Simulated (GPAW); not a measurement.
NaTiS2 (P-3m1), Ti K edge of atom 1, with 6 S at 2.50 Å (octahedral, site symmetry -3m). Method: GPAW, LDA, excited-electron core hole (neutral cell), 16-atom cell with 6.7 Å between holes, 4×4×4 k points, dipole transitions, Gaussian full width 0.94 eV up to 4 eV, rising linearly to 3.5 eV at 25 eV.

```
Ti S Na
1.0
     3.55738    0.00000    0.00000
    -1.77869    3.08078    0.00000
     0.00000    0.00000    6.72082
Ti S Na
1 2 1
Direct
  0.00000 0.00000 0.00000
  0.33333 0.66667 0.21106
  0.66667 0.33333 0.78894
  0.00000 0.00000 0.50000
```

Energy from the lowest empty level; a common scale on which the isotropic spectrum has a mean of 1 over the first 20 eV.

| E (eV) | curve 1 | curve 2 |
| --- | --- | --- |
| -2.00 | 0.00 | 0.00 |
| -1.25 | 0.00 | 0.00 |
| -0.50 | 0.00 | 0.00 |
| 0.25 | 0.01 | 0.09 |
| 1.00 | 0.04 | 0.17 |
| 1.75 | 0.10 | 0.09 |
| 2.50 | 0.02 | 0.07 |
| 3.25 | 0.02 | 0.11 |
| 4.00 | 0.17 | 0.61 |
| 4.75 | 0.78 | 0.86 |
| 5.50 | 1.53 | 0.63 |
| 6.25 | 1.38 | 0.77 |
| 7.00 | 0.98 | 1.35 |
| 7.75 | 1.15 | 2.16 |
| 8.50 | 1.52 | 2.24 |
| 9.25 | 1.52 | 1.63 |
| 10.00 | 1.48 | 1.21 |
| 10.75 | 1.36 | 1.04 |
| 11.50 | 1.30 | 1.02 |
| 12.25 | 1.28 | 1.04 |
| 13.00 | 1.17 | 1.05 |
| 13.75 | 1.12 | 1.06 |
| 14.50 | 1.11 | 1.14 |
| 15.25 | 1.07 | 1.27 |
| 16.00 | 1.07 | 1.34 |
| 16.75 | 1.24 | 1.28 |
| 17.50 | 1.46 | 1.16 |
| 18.25 | 1.51 | 1.08 |
| 19.00 | 1.35 | 1.10 |
| 19.75 | 1.17 | 1.22 |
| 20.50 | 1.12 | 1.36 |
| 21.25 | 1.21 | 1.45 |
| 22.00 | 1.36 | 1.44 |
| 22.75 | 1.47 | 1.35 |
| 23.50 | 1.48 | 1.24 |
| 24.25 | 1.40 | 1.15 |
| 25.00 | 1.28 | 1.12 |
| 25.75 | 1.17 | 1.16 |
| 26.50 | 1.10 | 1.22 |
| 27.25 | 1.05 | 1.28 |
| 28.00 | 1.02 | 1.30 |
| 28.75 | 0.97 | 1.26 |
| 29.50 | 0.92 | 1.17 |
| 30.25 | 0.86 | 1.06 |
| 31.00 | 0.81 | 0.93 |
| 31.75 | 0.78 | 0.84 |

Q: The curves are for the electric vector along different Cartesian axes of the cell as given, averaged over the symmetry-equivalent atoms. Which is which?

Curve 1: along z (c), main maxima 1.6 eV (0.10), 5.7 eV (1.57), 8.8 eV (1.55) and 18.0 eV (1.52). Curve 2: along x (⊥ c) (the other in-plane axis gives the same curve within 3 %), main maxima 0.8 eV (0.18), 8.2 eV (2.34), 16.0 eV (1.34) and 21.5 eV (1.45). A K edge sees empty p states. The first eV above the zero hold little dipole weight, as the lowest empty bands are of d character; the main edge, of 4p character, rises through 0.6 near 4 eV above the zero. Each direction probes the empty orbitals that point along it. The primitive cell holds an odd number of electrons, so a spin-paired run has to come out metallic; that is right for a metal, but some such compounds are magnetic or distorted insulators. Quadrupole 1s→3d transitions, which feed the pre-edge, are not in the dipole spectrum.

Measured cost of the runs behind these results (GPAW, LDA, NaTiS2, cutoff 500 eV), all on 4 MPI ranks of Arm Neoverse V2, shared host:

| run | atoms | k-mesh | spectrum's k-mesh | empty bands | core hole | wall time |
| --- | --- | --- | --- | --- | --- | --- |
| SCF | 4 | 8×8×4 | – | – | – | 22 s |
| core-level spectrum | 16 | 4×4×4 | 4×4×4 | 198 | XCH | 12 min |

[Banner, clock and machine lines of the logs are left out without a mark of their own.]

[Logs are printed without paths, hosts, clocks, repeated set-up lines and the standing remarks that a program may print on its own settings, such as how far it seeks lower states.]

[Hosts, paths, dates, database ids (printed as entryN), source tags and the programs' standing remarks are cut or masked in the printed files.]

[Lists of maxima count a maximum above −3 eV only where it reaches 4 % of the highest in the window and stands out from its surroundings by 2 % of it (1.5 % where it reaches 55 %); shoulders and weaker maxima are passed over, and of the rest the first, up to two pre-edge ones and the few strongest are named.]
